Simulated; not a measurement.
# ZnS (F-43m): the host for defect calculations

Aim: the runs on the perfect crystal ZnS (F-43m) that a defect calculation needs first.

Method: plane-wave PAW DFT, LDA; relaxation of the host's cell and atoms, in the first sound run; inputs show where later runs differ.

**1. The starting structure**

The structure is cubic, space group F-43m (No. 216). The conventional cell has a = 5.356 Å, b = 5.356 Å, c = 5.356 Å, α = 90.00°, β = 90.00°, γ = 90.00°. Nearest to Zn lie 4 S at 2.32 Å. Nearest to S lie 4 Zn at 2.32 Å. Farther neighbours and most contacts between anions are not listed.

**2. Host cell relaxation**

Cell and atoms are relaxed together, until forces and stress fall under their thresholds.

Input file cell/input.yaml:

```yaml
crystal:
  lattice:
    - [0.0, 2.6781341, 2.6781341]
    - [2.6781341, 0.0, 2.6781341]
    - [2.6781341, 2.6781341, 0.0]
  atoms:
    - { symbol: Zn, position: [0.0, 0.0, 0.0] }
    - { symbol: S, position: [0.25, 0.25, 0.25] }
basis:
  ecutwfc: 420
  xc_grid: 2
hamiltonian:
  xc: lda
kpoints:
  mp_grid: { grid: [9, 9, 9] }
scf:
  occupations: { method: fixed }
  max_iter: 100
relax:
  f_tol: 0.005
  max_steps: 60
  cell: {}
output:
  forces: true
  stress: true
checkpoint:
  write: "../cell.run"
  compress: false
  write_wavefunctions: false
  write_every: 100000
```

Started as:

```console
$ dft run input.yaml --threads 4 --pin off --max-ram 7536MiB --backend cpu --events-out ev --progress --plain --runs-dir out
```

Numbers of over 12 decimals in the logs are rounded to 6 here.

Output:

```text
[... repeated set-up lines and file paths are left out, and long positions are rounded to six places ...]
Engine: dft, aarch64-unknown-linux-gnu
Pseudopotentials: kind: paw
Pseudopotential: Zn, paw, valence charge 12, recommended cutoff 420 eV (normal), Zn.paw
Pseudopotential: S, paw, valence charge 6, recommended cutoff 420 eV (normal), S.paw
Functional definition: SPW92
  exchange = slater_x
  correlation = pw_c
Crystal: 2 atoms, lattice volume = 38.417 Å³
Basis set: ecut = 420 eV, 749 PW (Γ), exchange–correlation on 54×54×54 points (8 copies of the dense FFT grid, shifted against one another)
Bands: 13, of which v1, the nominal top of the filled ones, is band 9 counted from 1 (8 counted from 0)
Symmetry: 24 space group operations
Space group: F-43m (ITA 216), of the structure as read, at distance tolerance 3.4e-5 Å
k-points: 35 of 729 (time reversal used)
Non-local potential: Zn, projectors of the file, l = 0: 2, l = 1: 2, l = 2: 3, l = 3: 1
Non-local potential: S, projectors of the file, l = 0: 2, l = 1: 2, l = 2: 2
PAW form: soft (Blöchl's): semilocal exchange-correlation on the pseudo side does not see the compensation charge
PAW frozen core: Zn, regenerated for the run's functional, and the local potential with it (the file was generated under x = pbe(κ = 0.804, μ = 0.219515), c = pbe(β = 0.066725))
PAW frozen core: S, regenerated for the run's functional, and the local potential with it (the file was generated under x = pbe(κ = 0.804, μ = 0.219515), c = pbe(β = 0.066725))
PAW one-centre angular grid: Zn, 590 points (default); XC on 64 Gauss nodes
PAW one-centre angular grid: S, 110 points (default); XC on 64 Gauss nodes
Initial density: superposition of atomic densities (neutral atoms: chi_scale 0, normalization atom), corrected by the library's trained network
Initial wavefunctions: pseudopotential atomic-orbital guess
Functional: x = slater, c = lda
SCF iter   1: F=—  HF=-4117.434681 eV  |F-HF|=—  |Δ(HF+E_count)|=         —  Δρ=7.19e-3  dr2=1.86e-2  ethr=1.77e-3  ⟨swp⟩=5.0  Hψ=2443  notcnv=0  defer=61
preconditioner: auto → none  [insulator: Δε(μ)=1.905 eV  Ē_g=12.247 eV  n_scr=14 (ndim 8)  ℏωp=25.4 eV  f_vac=0.023  ε∞_Penn≈5.3]
SCF iter   2: F=—  HF=-4117.428658 eV  |F-HF|=—  |Δ(HF+E_count)|=   6.02e-3  Δρ=2.35e-3  dr2=1.01e-3  ethr=1.03e-4  ⟨swp⟩=3.0  Hψ=1113  notcnv=0  defer=66
SCF iter   3: F=—  HF=-4117.428370 eV  |F-HF|=—  |Δ(HF+E_count)|=   2.87e-4  Δρ=1.14e-3  dr2=2.26e-4  ethr=5.59e-6  ⟨swp⟩=3.0  Hψ=844  notcnv=0  defer=66
SCF iter   4: F=—  HF=-4117.428348 eV  |F-HF|=—  |Δ(HF+E_count)|=   2.26e-5  Δρ=4.85e-4  dr2=6.28e-5  ethr=1.26e-6  ⟨swp⟩=2.0  Hψ=785  notcnv=0  defer=47
SCF iter   5: F=—  HF=-4117.428315 eV  |F-HF|=—  |Δ(HF+E_count)|=   3.27e-5  Δρ=3.31e-5  dr2=4.49e-7  ethr=3.49e-7  ⟨swp⟩=2.0  Hψ=740  notcnv=0  defer=2
SCF iter   6: F=-4117.428315 eV  HF=-4117.428315 eV  |F-HF|=9.70e-9  |Δ(HF+E_count)|=   1.56e-7  Δρ=8.04e-6  dr2=1.20e-8  ethr=5.56e-10  ⟨swp⟩=4.0  Hψ=1540  notcnv=0
SCF 1 converged in 6 iterations: F = -4117.428315 eV  dr2 = 1.20e-8
  greatest PAW one-centre occupation: 0.983 electrons in one spin orbital (limit 2), on the Zn atom at site 0 (counted from 0), in its partial waves of l = 2
relax step   1: F+E_penalty+E_count = -4117.42831471 eV  Δ(F+E_penalty+E_count) = +0.000e0 eV  max|allowed force component| = 2.128e-16 eV/Å  Δτ_max = 0.0000 Å  P = -2.694 GPa  Ω = 38.417 Å³  (6 SCF iters, dr2 threshold 1.00e-7 eV, accepted)
[... the SCF cycles and remarks between the steps are left out from here to the last step ...]
relax step   2: F+E_penalty+E_count = -4117.43755775 eV  Δ(F+E_penalty+E_count) = -9.243e-3 eV  max|allowed force component| = 6.476e-17 eV/Å  Δτ_max = 0.0000 Å  P = -1.184 GPa  Ω = 37.679 Å³  energy of the carried Pulay correction = +2.420e-4 eV  (5 SCF iters, dr2 threshold 2.00e-7 eV, accepted)
relax step   3: F+E_penalty+E_count = -4117.43971513 eV  Δ(F+E_penalty+E_count) = -2.157e-3 eV  max|allowed force component| = 7.864e-17 eV/Å  Δτ_max = 0.0000 Å  P = +0.074 GPa  Ω = 37.119 Å³  energy of the carried Pulay correction = +4.286e-4 eV  (5 SCF iters, dr2 threshold 2.00e-7 eV, accepted)
relax step   4: F+E_penalty+E_count = -4117.43971199 eV  Δ(F+E_penalty+E_count) = +3.147e-6 eV  max|allowed force component| = 7.401e-17 eV/Å  Δτ_max = 0.0000 Å  P = +0.001 GPa  Ω = 37.150 Å³  energy of the carried Pulay correction = +4.181e-4 eV  (4 SCF iters, dr2 threshold 1.37e-8 eV, accepted)
Initial wavefunctions: pseudopotential atomic-orbital guess (no wavefunctions were taken with the density)
iter 1 solved again at ethr=2.20e-7 eV; its pass at ethr=3.10e-3 eV (dr2=3.96e-5 eV) is discarded
SCF iter   1: F=—  HF=-4117.439296 eV  |F-HF|=—  |Δ(HF+E_count)|=         —  Δρ=4.32e-5  dr2=1.36e-7  ethr=2.20e-7  ⟨swp⟩=3.0  Hψ=3585  notcnv=0  defer=61
SCF iter   2: F=—  HF=-4117.439297 eV  |F-HF|=—  |Δ(HF+E_count)|=   1.58e-6  Δρ=3.79e-5  dr2=2.13e-7  ethr=7.57e-10  ⟨swp⟩=2.0  Hψ=761  notcnv=0  defer=55
SCF iter   3: F=—  HF=-4117.439297 eV  |F-HF|=—  |Δ(HF+E_count)|=   3.53e-8  Δρ=1.50e-5  dr2=5.35e-8  ethr=7.57e-10  ⟨swp⟩=2.0  Hψ=735  notcnv=0  defer=54
SCF iter   4: F=—  HF=-4117.439297 eV  |F-HF|=—  |Δ(HF+E_count)|=   4.05e-8  Δρ=1.67e-6  dr2=4.73e-10  ethr=2.97e-10  ⟨swp⟩=2.0  Hψ=735  notcnv=0  defer=55
SCF iter   5: F=—  HF=-4117.439297 eV  |F-HF|=—  |Δ(HF+E_count)|=  3.37e-11  Δρ=6.08e-7  dr2=3.00e-11  ethr=2.63e-12  ⟨swp⟩=2.5  Hψ=770  notcnv=0  defer=54
SCF iter   6: F=-4117.439297 eV  HF=-4117.439297 eV  |F-HF|=9.09e-13  |Δ(HF+E_count)|=  2.00e-11  Δρ=8.18e-8  dr2=4.28e-13  ethr=1.00e-12  ⟨swp⟩=5.0  Hψ=1846  notcnv=0
SCF 5 converged in 6 iterations: F = -4117.439297 eV  dr2 = 4.28e-13
relax step   5: F+E_penalty+E_count = -4117.43929710 eV  Δ(F+E_penalty+E_count) = +4.149e-4 eV  max|allowed force component| = 5.320e-17 eV/Å  Δτ_max = 0.0000 Å  P = -0.000 GPa  Ω = 37.150 Å³  stress off target by 1.67e-4 GPa  SCF on the basis re-selected at this cell (its energy is not comparable with the rows above)  (6 SCF iters)
basis re-selected at this cell: Δ(F+E_penalty+E_count) = +4.149e-4 eV, ΔP = -0.001 GPa vs the last step (what re-selecting the basis moved, of the pressure what is left beyond the Pulay correction that the steps carried, after the strain that the cell walked [...]
SCF converged after 6 iterations
Free energy (F): -4117.439297 eV
Harris-Foulkes:  -4117.439297 eV  (|F-HF|=9.09e-13)
Internal energy: -4117.439297 eV  (E = F + TS)
E sigma→0 (E₀):  -4117.439297 eV
Fermi energy:    6.316383 eV
--- Per-component energies (eV) ---
  E_band       = 8.863395
  E_kinetic    = 240.257757
  E_local      = -2006.350402  (includes V_loc(G=0)·N_el)
  E_nonlocal   = 645.928584
  E_hartree    = 837.074102
  E_xc         = -232.605002
  E_vxc        = -142.322389  (∫ρ·V_xc dr)
  E_paw        = -2324.685116  (= ΣΔE_a)
  E_vpaw       = -402.797989  (= ΣTr[D̂ρ^β])
  E_aug_tail   = -0.000369  (compensation charges beyond the density's cutoff)
  E_ewald      = -1278.769190
  E_core_change = 1.710339  (= ΣΔE_core)
  E_smearing   = -0.000000  (= −TS)
  E_closure    = 0.000000  (closes the sum)
  Σ components = -4117.439297   (vs F -4117.439297, Δ=0.00e0)
--- Forces (eV/Å), atoms counted from 1 ---
  atom   1  Zn     0.00000000    -0.00000000    -0.00000000
  atom   2  S     -0.00000000     0.00000000     0.00000000
  max |Σ_I F_I| component: 2.31e-17 eV/Å
--- Stress (GPa, compression-positive) ---
       -0.000167      -0.000000       0.000000
       -0.000000      -0.000167      -0.000000
       -0.000000       0.000000      -0.000167
  P = ⅓ Tr σ = -0.0002 GPa (-0.002 kbar)
--- Relaxed structure (4 steps of the walk, 4 accepted, 1 SCFs on fresh bases) ---
  F+E_penalty+E_count = -4117.43929710 eV   max|allowed force component| = 5.320e-17 eV/Å   (the final SCF, on the basis selected at the relaxed cell)
  cell:  # Å, volume = 37.1499 Å³
    - [0, 2.648352, 2.648352]
    - [2.648352, 0, 2.648352]
    - [2.648352, 2.648352, 0]
  atoms:
    - { symbol: Zn, position: [0, 0, 0] }
    - { symbol: S, position: [0.25, 0.25, 0.25] }
```

Run time: 4.1 s. Hardware: 4 threads of Arm Neoverse N1, shared host; peak memory 0.32 GiB; 13 s of CPU time.

The steps of the relaxation:

| step | energy less that of the first step (eV) | largest force component (eV/Å) | pressure (GPa) | volume (Å³) |
| --- | --- | --- | --- | --- |
| 1 | 0.0000 | 0.0000 | -2.69 | 38.42 |
| 2 | -0.0092 | 0.0000 | -1.18 | 37.68 |
| 3 | -0.0114 | 0.0000 | 0.07 | 37.12 |
| 4 | -0.0114 | 0.0000 | 0.00 | 37.15 |
| 5* | -0.0110 | 0.0000 | 0.00 | 37.15 |

Relaxation steps marked * repeat the geometry before them on a plane-wave basis chosen anew for their cell, so energy and pressure can jump there.

Forces are held to the 24 operations that the run works with; a distortion that breaks them can't arise in this run.

| conventional cell, symmetrised | before | after | change |
| --- | --- | --- | --- |
| a (Å) | 5.356 | 5.297 | -1.1 % |
| b (Å) | 5.356 | 5.297 | -1.1 % |
| c (Å) | 5.356 | 5.297 | -1.1 % |
| volume (Å³/atom) | 19.21 | 18.57 | -3.3 % |

The relaxed structure:

```
Zn S
1.0
     0.00000    2.64835    2.64835
     2.64835    0.00000    2.64835
     2.64835    2.64835    0.00000
Zn S
1 1
Direct
  0.00000 0.00000 0.00000
  0.25000 0.25000 0.25000
```

Numbers from this step:

```yaml
pressure: -1.67e-4 GPa
```

The relaxation ends with a pressure of 0.00 GPa.

**3. Dielectric tensors of the host**

The response to a uniform electric field gives the electronic dielectric tensor.

This step: plane-wave PAW DFPT, PBEsol; dielectric tensors, Born charges and zone-centre modes of the host.

Input file eps/input.yaml:

```yaml
crystal:
  lattice:
    - [0.0, 2.6483519298, 2.6483519298]
    - [2.6483519298, 0.0, 2.6483519298]
    - [2.6483519298, 2.6483519298, 0.0]
  atoms:
    - { symbol: Zn, position: [0.0, 0.0, 0.0] }
    - { symbol: S, position: [0.25, 0.25, 0.25] }
basis:
  ecutwfc: 420
hamiltonian:
  xc: pbesol
kpoints:
  mp_grid: { grid: [8, 8, 8] }
scf:
  occupations: { method: fixed }
  max_iter: 100
phonons:
  method: dfpt
  dielectric: true
  rigid_motions: translations
```

Output:

```text
[...]
Crystal: 2 atoms, lattice volume = 37.150 Å³
Basis set: ecut = 420 eV, 725 PW (Γ), exchange–correlation on 54×54×54 points (8 copies of the dense FFT grid, shifted against one another)
Bands: 13, of which v1, the nominal top of the filled ones, is band 9 counted from 1 (8 counted from 0)
Symmetry: 24 space group operations
k-points: 95 of 512 (irreducible under 4 space group operations, time reversal used)
[...]
SCF iter   1: F=—  HF=-4167.433492 eV  |F-HF|=—  |Δ(HF+E_count)|=         —  Δρ=5.66e-3  dr2=1.31e-2  ethr=1.77e-3  ⟨swp⟩=5.1  Hψ=6681  notcnv=0  defer=176
[...]
SCF iter   7: F=-4167.429133 eV  HF=-4167.429133 eV  |F-HF|=2.00e-11  |Δ(HF+E_count)|=   6.59e-9  Δρ=3.13e-7  dr2=1.97e-11  ethr=1.00e-12  ⟨swp⟩=6.0  Hψ=8204  notcnv=0
SCF 1 converged in 7 iterations: F = -4167.429133 eV  dr2 = 1.97e-11
[...]
DFPT response loops at Γ: preconditioner auto → none (the input reference at scf.mixing.eps_inf says where Resta's filter doesn't serve); β = 0.50; Broyden in place of MSR1
── the response to a field inside a basis, on 8×8×8 k-points: an SCF that follows is theirs, and a resumed run solves both again ──
Bands: 10, of which v1, the nominal top of the filled ones, is band 9 counted from 1 (8 counted from 0)
k-points: 60 of 512 (irreducible under 6 space group operations, time reversal used)
[...]
Eigensolver: Dense (60 Hₖ)
SCF iter   1: F=—  HF=-4167.429166 eV  |F-HF|=—  |Δ(HF+E_count)|=         —  Δρ=2.10e-4  dr2=5.45e-6  ethr=1.00e-1
[...]
SCF iter   4: F=-4167.429164 eV  HF=-4167.429164 eV  |F-HF|=1.85e-8  |Δ(HF+E_count)|=   1.93e-6  Δρ=1.27e-5  dr2=3.49e-8  ethr=1.35e-8
SCF 1 converged in 4 iterations: F = -4167.429164 eV  dr2 = 3.49e-8
[...]
WARN: field response: ε∞ stands inside a basis, on 8×8×8 points; [...]
SCF converged after 7 iterations
Free energy (F): -4167.429133 eV
[...]
Internal energy: -4167.429133 eV  (E = F + TS)
E sigma→0 (E₀):  -4167.429133 eV
Fermi energy:    6.496945 eV
[...]
--- Band table (eV; the first three rows and the last of 95) ---
[...]
[... further k-points left out ...]
--- Phonons (Γ-DFPT): 2 representative perturbations + reference, on 95 of 512 k-points (Σ response iterations 6) ---
  k mesh reduced under 4 symmetry operations, with k and −k counted as one. Each operation leaves every solved perturbation unchanged. A smaller set is not considered because the run solves the response to a homogeneous field
  ASR residual: 2.566e-4 → 0.000e0 eV/Å²; symmetrization residual: 9.932e-7 eV/Å²
  ASR residual per site (eV/Å²): 1.39e-5 2.57e-4
  Γ frequencies (cm⁻¹): 0.00 0.00 0.00 295.50 295.50 295.50
  ε∞ (high-frequency dielectric tensor):
        6.088632     0.000000    -0.000000
        0.000000     6.088632     0.000000
       -0.000000     0.000000     6.088632
  ε⁰ (static dielectric tensor: ions relaxed, cell fixed):
        8.636110     0.000000     0.000000
        0.000000     8.636110     0.000000
        0.000000     0.000000     8.636110
  ε⁰ − ε∞ (ionic part):
        2.547479     0.000000     0.000000
        0.000000     2.547479     0.000000
        0.000000     0.000000     2.547479
  softest optical mode at Γ: 295.50 cm⁻¹; the repairs (sum rule, projections) moved no ω² at Γ by more than (1.49 cm⁻¹)²
  Born effective charges Z* (e; rows j = field, columns β = displacement):
    site 0:
         1.90070   -0.00000    0.00000
         0.00000    1.90070    0.00000
        -0.00000    0.00000    1.90070
    site 1:
        -1.90070    0.00000   -0.00000
        -0.00000   -1.90070   -0.00000
         0.00000   -0.00000   -1.90070
  Z* charge neutrality: 1.142e-4 e pre-enforcement
  solved inside a basis spanned on kpoints, on 8×8×8 k-points, its susceptibility summed on 12×12×12: ε∞ is read to err by 1.6e-2, Z* by 1.2e-2 e (field_mesh: kpoints solves on kpoints); Z* is corrected for what the basis lacks
  optical modes at Γ without the LO–TO term, one row a degenerate level:
      ω (cm⁻¹)  modes    IR ((D/Å)²/amu)
        295.50      3            11.6236
  optical modes at Γ + LO–TO along q̂ = [1.0000, 0.0000, 0.0000]:
      ω (cm⁻¹)  modes    IR ((D/Å)²/amu)
        295.50      2             7.7491
        351.93      1             3.8745
  optical modes at Γ + LO–TO along q̂ = [0.0000, 1.0000, 0.0000]:
      ω (cm⁻¹)  modes    IR ((D/Å)²/amu)
        295.50      2             7.7491
        351.93      1             3.8745
  optical modes at Γ + LO–TO along q̂ = [0.0000, 0.0000, 1.0000]:
      ω (cm⁻¹)  modes    IR ((D/Å)²/amu)
        295.50      2             7.7491
        351.93      1             3.8745
```

It took 22 s on 4 threads; peak memory 0.48 GiB; 79 s of CPU time.

The column dr2 measures how far the density is from self-consistency, as an energy; F and HF (Harris–Foulkes) agree once it is small.

Electronic dielectric tensor:

```
6.09 0.00 0.00
0.00 6.09 0.00
0.00 0.00 6.09
```

Static dielectric tensor:

```
8.64 0.00 0.00
0.00 8.64 0.00
0.00 0.00 8.64
```

The electronic dielectric tensor is isotropic, 6.09. The static dielectric tensor is isotropic, 8.64.

(Part 1 of 2 ends here.)

[Logs are printed without paths, hosts, clocks, repeated set-up lines and the standing remarks that a program may print on its own settings, such as how far it seeks lower states.]

[Hosts, paths, dates, database ids (printed as entryN), source tags and the programs' standing remarks are cut or masked in the printed files.]

[Runs of the host that timed out are not shown.]

[For some hosts the program warned that the k-mesh of the response run may be too coarse for force constants and the static dielectric constant; such warnings are not always shown.]
